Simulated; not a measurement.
# Rock-salt MnS, displaced supercell (64 atoms) in motion, part 3 of 3

How do the atoms of rock-salt MnS, displaced supercell (64 atoms) move, and what local order do they keep?

Kohn-Sham DFT, LDA, PAW (set soft_2), plane waves.

The cell: 32 Mn and 32 S. Without a Hubbard term or exact exchange, open shells on Mn are likely too delocalised. Only the Γ point is sampled, in a cell whose shortest periodic width is 10 Å.

So far. Step 3 (Dynamics started at 400 K): Over the second half of 96 fs the temperature averages 192 K, rising from about 168 to 209 K (means over the first and last quarter of that half). The conserved energy stays within 0.029 meV/atom, peak to peak. From first frame to last Mn has the largest mean square displacement, 0.067 Å² at the end; the farthest move is 0.45 Å.

The database entry behind the starting cell differs from later determinations by our own check (an axis about 0.2 % short against later determinations), so it need not match the best structure at ambient conditions.

**5. Single point at the last frame**

The last frame is solved once more, with the analyses that the dynamics left out.

Input file input.yaml:

```yaml
crystal:
  lattice:
    - [10.31382, 0.0, 0.0]
    - [0.0, 10.31382, 0.0]
    - [0.0, 0.0, 10.418]
  atoms:
    - { symbol: Mn, position: [0.99658, 0.00632, 0.01868], spin: -4.5 }
    - { symbol: S, position: [0.22455, 0.98758, 0.00816] }
    - { symbol: Mn, position: [0.00614, 0.24371, 0.25852], spin: 4.5 }
    - { symbol: S, position: [0.23818, 0.25431, 0.25826] }
    [... 54 atom lines left out ...]
    - { symbol: Mn, position: [0.5204, 0.74668, 0.74524], spin: 4.5 }
    - { symbol: S, position: [0.75035, 0.75163, 0.74092] }
    - { symbol: Mn, position: [0.75407, 0.50986, 0.74952], spin: -4.5 }
    - { symbol: S, position: [0.50943, 0.51032, 0.74452] }
    - { symbol: Mn, position: [0.7774, 0.77568, 0.49893], spin: -4.5 }
    - { symbol: S, position: [0.50968, 0.77204, 0.51873] }
magnetization:
  spin_polarized: true
kpoints:
  mp_grid: { grid: [1, 1, 1] }
hamiltonian:
  xc: lda
scf:
  occupations: { method: fermi_dirac, width: 0.025 }
  lower_state_search: "off"
output:
  forces: true
  stress: true
  populations: true
  dos:
    method: { smearing: { sigma: 0.1 } }
    de: 0.1
    projected: { site_lists: { Mn: [Mn], S: [S] } }
  eigenvalues: true
  write_density: true
  write_potential: true
  volumetric_format: npy
  elf: true
```

Started as:

```
$ dft run input.yaml --threads 4 --pin off --max-ram 8192MiB --backend cpu --events-out ev --progress --plain --runs-dir out
```

Numbers of over 12 decimals in the logs are rounded to 6 here.

The log of the run:

```text
[...]
Crystal: 64 atoms, lattice volume = 1108.214 Å³
Basis set: ecut = 420 eV, 21727 PW (Γ)
Bands: 490, of which v1, the nominal top of the filled ones, is band 336 counted from 1 (335 counted from 0)
Symmetry: 1 space group operations
[...]
k-points: 1
[...]
Starting moments: Σ|m| = 144 μB on 32 of 64 sites
[...]
SCF iter   1: F=—  HF=-150800.198912 eV  |F-HF|=—  |Δ(HF+E_count)|=         —  Δρ=8.31e-2 (↑8.31e-2 ↓8.30e-2)  dr2=2.92e2  dr2_m=1.04e1  M=-7.605 μB ∫|m|=118.807 μB  β_m=0.30  ethr=3.10e-3  ⟨swp⟩=5.0  Hψ=3201  notcnv=0  defer=93
[...]
SCF iter  25: F=-150760.644835 eV  HF=-150760.644835 eV  |F-HF|=1.93e-8  |Δ(HF+E_count)|=   1.02e-8  Δρ=5.93e-7 (↑5.01e-7 ↓5.93e-7)  dr2=2.37e-8  dr2_m=4.80e-10  M=-9.813 μB ∫|m|=133.992 μB  ethr=1.49e-11  ⟨swp⟩=6.0  Hψ=4344  notcnv=0
SCF 1 converged in 25 iterations: F = -150760.644835 eV  dr2 = 2.37e-8
[...]
SCF converged after 25 iterations
Magnetization: -9.8132 μB (331.0934 up, 340.9066 down)
Absolute magnetization: 133.9968 μB (∫|ρ↑−ρ↓|, with the PAW one-centre terms)
[...]
Per-site moments (μB) at R_I (Å): [(-3.772245, 0.974208), (-0.026142, 0.974208), (3.682493, 0.988233), (0.000513218, 0.963509), (-3.657467, 0.957256), [...]
Free energy (F): -150760.644835 eV
[...]
Internal energy: -150760.613630 eV  (E = F + TS)
E sigma→0 (E₀):  -150760.629232 eV
Entropy (-TS):   -0.031205 eV (-0.488 meV/atom)
Fermi energy:    10.269708 eV
[...]
--- Forces (eV/Å), atoms counted from 1 ---
  atom   1  Mn    -0.58738447    -0.12818099    -0.09730979
  atom   2  S      1.08172644     0.04381716    -0.26939780
  atom   3  Mn    -0.35287559    -0.05221031    -0.11274248
  atom   4  S      0.27789909    -0.08158983    -0.82320138
  atom   5  Mn     0.23504114     0.48854077     0.64974107
  atom   6  S      0.02652925     0.11547390    -0.00629580
  atom   7  Mn    -0.09164124    -0.09159786    -0.03550093
  atom   8  S     -0.01776278     0.10025469    -0.16673955
  atom   9  Mn    -0.40104418     0.26870168     0.12865537
  atom  10  S      0.32425852     0.19794676     0.24987360
  atom  11  Mn    -0.14103359    -0.21486188     0.03572733
  atom  12  S     -0.11722478     0.12725707     0.01331133
  atom  13  Mn    -0.11290692    -0.15211411     0.13709338
  atom  14  S      0.19455520     0.17157243     0.04182720
[...]
atom  63  Mn    -0.13330965    -0.10477864     0.12728056
  atom  64  S     -0.19239877    -0.14278359    -0.80993671
  max |Σ_I F_I| component: 2.59e-5 eV/Å
--- Stress (GPa, compression-positive) ---
      -12.306574      -0.019567      -0.110039
       -0.019567     -11.313069      -0.171954
       -0.110039      -0.171954     -10.944461
  P = ⅓ Tr σ = -11.5214 GPa (-115.214 kbar)
--- Band table (eV) ---
[...]
--- Löwdin populations: 64 sites ---
  site symbol       q [e]    m [muB]
     0     Mn     14.1285    -4.1291
     1      S      6.7006    -0.0673
     2     Mn     14.1469     4.0148
[...]
63      S      6.6772     0.0258
  spilling = 0.006961 (of n_electrons = 672.000000)
```

Wall time 81 s (4 threads of Arm Neoverse V2, shared host); peak memory 2.8 GiB.

Read from the output:

```yaml
free_energy: -150760.6448 eV
free_energy_per_atom: -2355.6351 eV/atom
scf_cycles: 25
pressure: -11.52 GPa
r_m_s_force_component: 0.2712 eV/Å
longest_force: 1.116 eV/Å
fermi_energy: 10.27 eV
levels_partly_filled_by_over_2_per_cent: 5
total_moment: -9.813 μB
absolute_moment: 134 μB
spilling_of_the_projection: 0.006961
```

Length of the force by element:

```
element  coordination  atoms  mean length of the force (eV/Å)  spread  least   most
     Mn           all     32                            0.347   0.168  0.119  0.846
      S           all     32                            0.478   0.253  0.115   1.12
```

Löwdin charges by element (they lack the spilled electrons, 0.073 e an atom on average):

```
element  coordination  atoms  mean charge (e)  spread   least    most
     Mn           all     32            0.858  0.0282   0.781   0.912
      S           all     32           -0.711  0.0315  -0.786  -0.651
```

Magnetic moments by element:

```csv
element,coordination,atoms,mean moment (μB),spread,least,most
Mn,all,32,-0.280,3.75,-3.97,3.96
S,all,32,-0.0075,0.0243,-0.074,0.0345
```

Density of states as counts of states in windows of 1 eV (from the Fermi level), total and the larger projections:

| from (eV) | to (eV) | total up | total down | Mn d | S p | Mn s | S s |
| --- | --- | --- | --- | --- | --- | --- | --- |
| -14 | -13 | 20.6 | 21.4 | 1.2 | 0.5 | 4.3 | 35.8 |
| -13 | -12 | 8.9 | 8.0 | 1.0 | 0.1 | 0.5 | 15.4 |
| -12 | -8 | 0.0 | 0.0 | 0.0 | 0.0 | 0.0 | 0.0 |
| -8 | -7 | 0.5 | 0.8 | 0.1 | 0.9 | 0.3 | 0.0 |
| -7 | -6 | 8.2 | 8.9 | 2.4 | 11.4 | 2.9 | 0.3 |
| -6 | -5 | 25.1 | 26.2 | 9.6 | 36.8 | 3.3 | 0.9 |
| -5 | -4 | 31.9 | 32.6 | 22.5 | 39.0 | 1.6 | 0.4 |
| -4 | -3 | 28.2 | 28.7 | 26.1 | 29.6 | 0.3 | 0.2 |
| -3 | -2 | 40.9 | 45.0 | 68.2 | 15.2 | 0.9 | 0.7 |
| -2 | -1 | 23.9 | 25.6 | 30.6 | 16.1 | 1.4 | 0.8 |
| -1 | 0 | 12.2 | 12.8 | 16.5 | 6.2 | 0.9 | 0.7 |
| 0 | 1 | 40.6 | 34.4 | 64.3 | 5.0 | 2.2 | 0.8 |
| 1 | 2 | 31.6 | 30.1 | 48.5 | 4.7 | 5.5 | 1.2 |
| 2 | 3 | 17.0 | 14.9 | 18.7 | 8.2 | 2.0 | 1.0 |
| 3 | 4 | 4.1 | 4.7 | 1.0 | 0.6 | 0.6 | 0.1 |
| 4 | 5 | 18.8 | 19.3 | 2.4 | 3.7 | 7.2 | 0.7 |

Between -26 and -14 eV lie 5 more states.

The stored curve holds about 416 of the 672 electrons; the rest, give or take the few that broadening carries across the Fermi level, lie in deeper levels below its range.

The levels nearest the highest filled one (over half full), pooled over k-points and spins:

| level less the highest filled one (eV) | occupation |
| --- | --- |
| -0.305 | 1 |
| -0.214 | 1 |
| -0.146 | 1 |
| -0.106 | 0.998 |
| -0.0242 | 0.95 |
| 0 | 0.878 |
| 0.101 | 0.113 |
| 0.138 | 0.028 |
| 0.142 | 0.024 |
| 0.185 | 0.004 |
| 0.189 | 0.004 |
| 0.231 | 0.001 |

Spin density in the ac plane at fractional y = 0.244, with atoms of Mn and S within 0.2 Å of it.

Values in e/Å³, 13 rows by 16 columns, each cell a mean:
```
 0.0  0.0 -0.1 -0.9 -2.1 -0.3  0.0  0.0  0.0  0.0 -0.1 -0.8 -1.4 -0.2  0.0  0.0
 0.0  0.0  0.0  0.0  0.0  0.0  0.0  0.0  0.0  0.0  0.0  0.0  0.0  0.0  0.0  0.0
-1.2 -0.1  0.0  0.0  0.0  0.0 -0.1 -1.2 -1.5 -0.1  0.0  0.0  0.0  0.0 -0.1 -0.9
-3.4 -0.3  0.0  0.0  0.0  0.0 -0.1 -2.1 -2.6 -0.2  0.0  0.0  0.0  0.0 -0.1 -2.3
-0.2  0.0  0.0  0.0  0.0  0.0  0.0 -0.1 -0.1  0.0  0.0  0.0  0.0  0.0  0.0 -0.1
 0.0  0.0  0.0 -0.2 -0.3 -0.1  0.0  0.0  0.0  0.0  0.0  0.6  1.3  0.2  0.0  0.0
 0.0  0.0 -0.1 -2.0 -3.2 -0.3  0.0  0.0  0.0  0.0  0.1  1.5  3.9  0.4  0.0  0.0
 0.0  0.0  0.0 -0.5 -0.7 -0.1  0.0  0.0  0.0  0.0  0.0  0.1  0.2  0.1  0.0  0.0
 0.5  0.1  0.0  0.0  0.0  0.0  0.1  0.4  0.3  0.0  0.0  0.0  0.0  0.0  0.0  0.3
 4.2  0.4  0.0  0.0  0.0  0.0  0.4  4.1  2.0  0.1  0.0  0.0  0.0  0.0  0.1  1.8
 0.6  0.1  0.0  0.0  0.0  0.0  0.1  0.7  0.4  0.0  0.0  0.0  0.0  0.0  0.0  0.3
 0.0  0.0  0.0 -0.1 -0.1  0.0  0.0  0.0  0.0  0.0  0.0 -0.1 -0.1  0.0  0.0  0.0
 0.0  0.0 -0.1 -1.1 -2.7 -0.4  0.0  0.0  0.0  0.0 -0.1 -1.9 -3.6 -0.3  0.0  0.0
```
Columns run along a (10.3 Å), rows up along c (10.4 Å). Atoms in or near the plane, at fractional coordinates: Mn at (0.01, 0.26), S at (0.24, 0.26), Mn at (0.26, 0.00), S at (0.00, 0.01), Mn at (0.00, 0.74), S at (0.25, 0.75), Mn at (0.25, 0.48), S at (0.01, 0.50), Mn at (0.48, 0.26), S at (0.76, 0.25), Mn at (0.75, 0.01), S at (0.51, 0.00), Mn at (0.49, 0.75), S at (0.74, 0.75) and more.

Valence density in the ac plane at fractional y = 0.244, with atoms of Mn and S within 0.2 Å of it. It is the smooth field of the valence electrons, not physical close to the nuclei.

Ten steps, logarithmic in the rise over the least value, from '_' (0 e/Å³) to '@' (23 e/Å³), each cell a mean:
```
----::....--**%%%%++....::--------::....++##%%++::..::----
::::..____..--====::____..::----::..____..----::____....::
..__________......________........________....__________..
..________..::::::..______..::..______..::::::..________..
++--..__..::------::....::++**++--....::--------..____::++
@@##--..::----..----::..==%%@@%%++....----::::--::..::++%%
@@##--....----------::..--##%%##==....::--------::..::++%%
++==..____..::--::::..__..--====..____..::----::..____--++
::..________......________........______........______....
::::..__________________..::::::::..____..::::..______..::
----::..__..--==--..__..::--------::....==####**::....::--
..----::..--##%%##--....----..::--::..::**@@@@%%--..::----
------::..==%%@@%%==....::--------::....==##%%**::....----
----::....::++**++::____..::--::::..____..----::____..::::
......____..::::....______......__________....__________..
--::..__..::::::::..____..::::..________..::::....____..::
##**--..::--------::....==####++..____..::------::....--**
@@%%==::::--::::----..::**@@@@##--____::----::----....++%%
%%**--..::--------::..::++%%%%**::____::--------::....--##
--::..__..::::::::..____..----::______..::----::..____..::
....________......________......________....::..________..
::::..______......______..::::::....____..::--..____....::
----::..__..==**++--....::--------::....==####++....::----
..----....--##@@%%++....::--::::--::..::**@@@@##--..::--::
```
Columns run along a (10.3 Å), rows up along c (10.4 Å). Atoms in or near the plane, at fractional coordinates: Mn at (0.01, 0.26), S at (0.24, 0.26), Mn at (0.26, 0.00), S at (0.00, 0.01), Mn at (0.00, 0.74), S at (0.25, 0.75), Mn at (0.25, 0.48), S at (0.01, 0.50), Mn at (0.48, 0.26), S at (0.76, 0.25), Mn at (0.75, 0.01), S at (0.51, 0.00), Mn at (0.49, 0.75), S at (0.74, 0.75) and more.

Mean Löwdin charges: Mn +0.86, S -0.71 e (they miss 0.70 % of the electrons, so they add up to more than the cell's charge). The cell holds a total moment of -9.81 μB, from site moments of up to 4.0 μB that point both ways; no search proves this magnetic order the lowest. Within 0.4 eV of the Fermi level the largest share is Mn d (80 % of the projected weight).

The surroundings of S2, which bears the longest force, nearest first, numbered as they follow in the input and with coordinates relative to it.

| atom | x | y | z | distance (Å) | bonds | Löwdin charge (e) | moment (μB) | Fx | Fy | Fz (eV/Å) |
| --- | --- | --- | --- | --- | --- | --- | --- | --- | --- | --- |
| S2 | 0.00 | 0.00 | 0.00 | 0.00 | 6 | -0.70 | -0.03 | 1.08 | 0.04 | -0.27 |
| Mn1 | -2.35 | 0.19 | 0.11 | 2.36 | 6 | 0.87 | -3.77 | -0.59 | -0.13 | -0.10 |
| Mn5 | 0.05 | -0.11 | 2.37 | 2.37 | 6 | 0.84 | -3.66 | 0.24 | 0.49 | 0.65 |
| Mn23 | 0.18 | -2.51 | -0.04 | 2.52 | 6 | 0.86 | -3.80 | -0.06 | 0.23 | -0.10 |
| Mn33 | 2.55 | -0.13 | -0.03 | 2.56 | 6 | 0.86 | 3.75 | -0.09 | 0.48 | -0.14 |
| Mn7 | 0.35 | 2.82 | -0.13 | 2.85 | 6 | 0.91 | -3.97 | -0.09 | -0.09 | -0.04 |
| Mn13 | 0.25 | 0.19 | -3.05 | 3.06 | 6 | 0.87 | -3.79 | -0.11 | -0.15 | 0.14 |
| S24 | -2.43 | -2.44 | -0.21 | 3.45 | 6 | -0.72 | -0.04 | 0.30 | -0.28 | -0.05 |
| S6 | -2.38 | -0.08 | 2.60 | 3.52 | 6 | -0.67 | 0.00 | 0.03 | 0.12 | -0.01 |
| S38 | 2.59 | 0.16 | 2.41 | 3.55 | 6 | -0.72 | 0.01 | 0.48 | -0.25 | 0.14 |
| S8 | -2.31 | 2.72 | 0.03 | 3.57 | 6 | -0.75 | -0.04 | -0.02 | 0.10 | -0.17 |
| S20 | 0.24 | -2.40 | 2.71 | 3.63 | 6 | -0.65 | -0.03 | 0.14 | -0.87 | -0.31 |
| S28 | 0.42 | -2.24 | -2.83 | 3.63 | 6 | -0.70 | -0.01 | -0.20 | -0.68 | 0.57 |
| S14 | -2.32 | 0.15 | -2.82 | 3.66 | 6 | -0.75 | 0.01 | 0.19 | 0.17 | 0.04 |

The column of bonds counts only the pairs Mn-S within 3.25 Å; other neighbours, such as metal atoms beside each other in a compound, aren't counted, and periodic images can show an atom twice.

**6. What came out**

- mean temperature, second half: 191.8 K
- temperature swing, second half: 16.22 K
- slope of the conserved energy against time, by least squares: 0.1225 meV/atom/ps
- free energy per atom: -2355.6351 eV/atom
- density: 4.171 g/cm³
- pressure: -11.52 GPa
- r.m.s. force component: 0.2712 eV/Å
- wall time of the 3 DFT runs: 33 min

In words: Over the second half of 96 fs the temperature averages 192 K, rising from about 168 to 209 K (means over the first and last quarter of that half). The conserved energy stays within 0.029 meV/atom, peak to peak. The mean temperature of 192 K lies well off the 400 K of the input: without a thermostat, part of the starting kinetic energy flows into potential energy (about half from a start near a minimum). The run spans 0.10 ps, too short for its means to be equilibrium values. Counting bonds as in the table, all Mn atoms have 6 and all S atoms have 6 bonded neighbours. 5 levels are partly filled, by over 2 % (at Γ alone): no clear gap opens at this level. The cell holds a total moment of -9.81 μB, from site moments of up to 4.0 μB that point both ways; no search proves this magnetic order the lowest.

Caveats: In the spin-polarised runs the search for a state of lower energy was switched off. The run was spin polarised, started with 15 moments up and 17 down in a pattern of our own, ending at -9.8 μB in the cell; that starting order needn't be the real material's, and it bears on forces, charges and levels. The pressure of -12 GPa is that of one thermal frame at a volume set beforehand, without the kinetic term.

[Logs are printed without paths, hosts, clocks, repeated set-up lines and the standing remarks that a program may print on its own settings, such as how far it seeks lower states.]

[Hosts, paths, dates, database ids (printed as entryN), source tags and the programs' standing remarks are cut or masked in the printed files.]
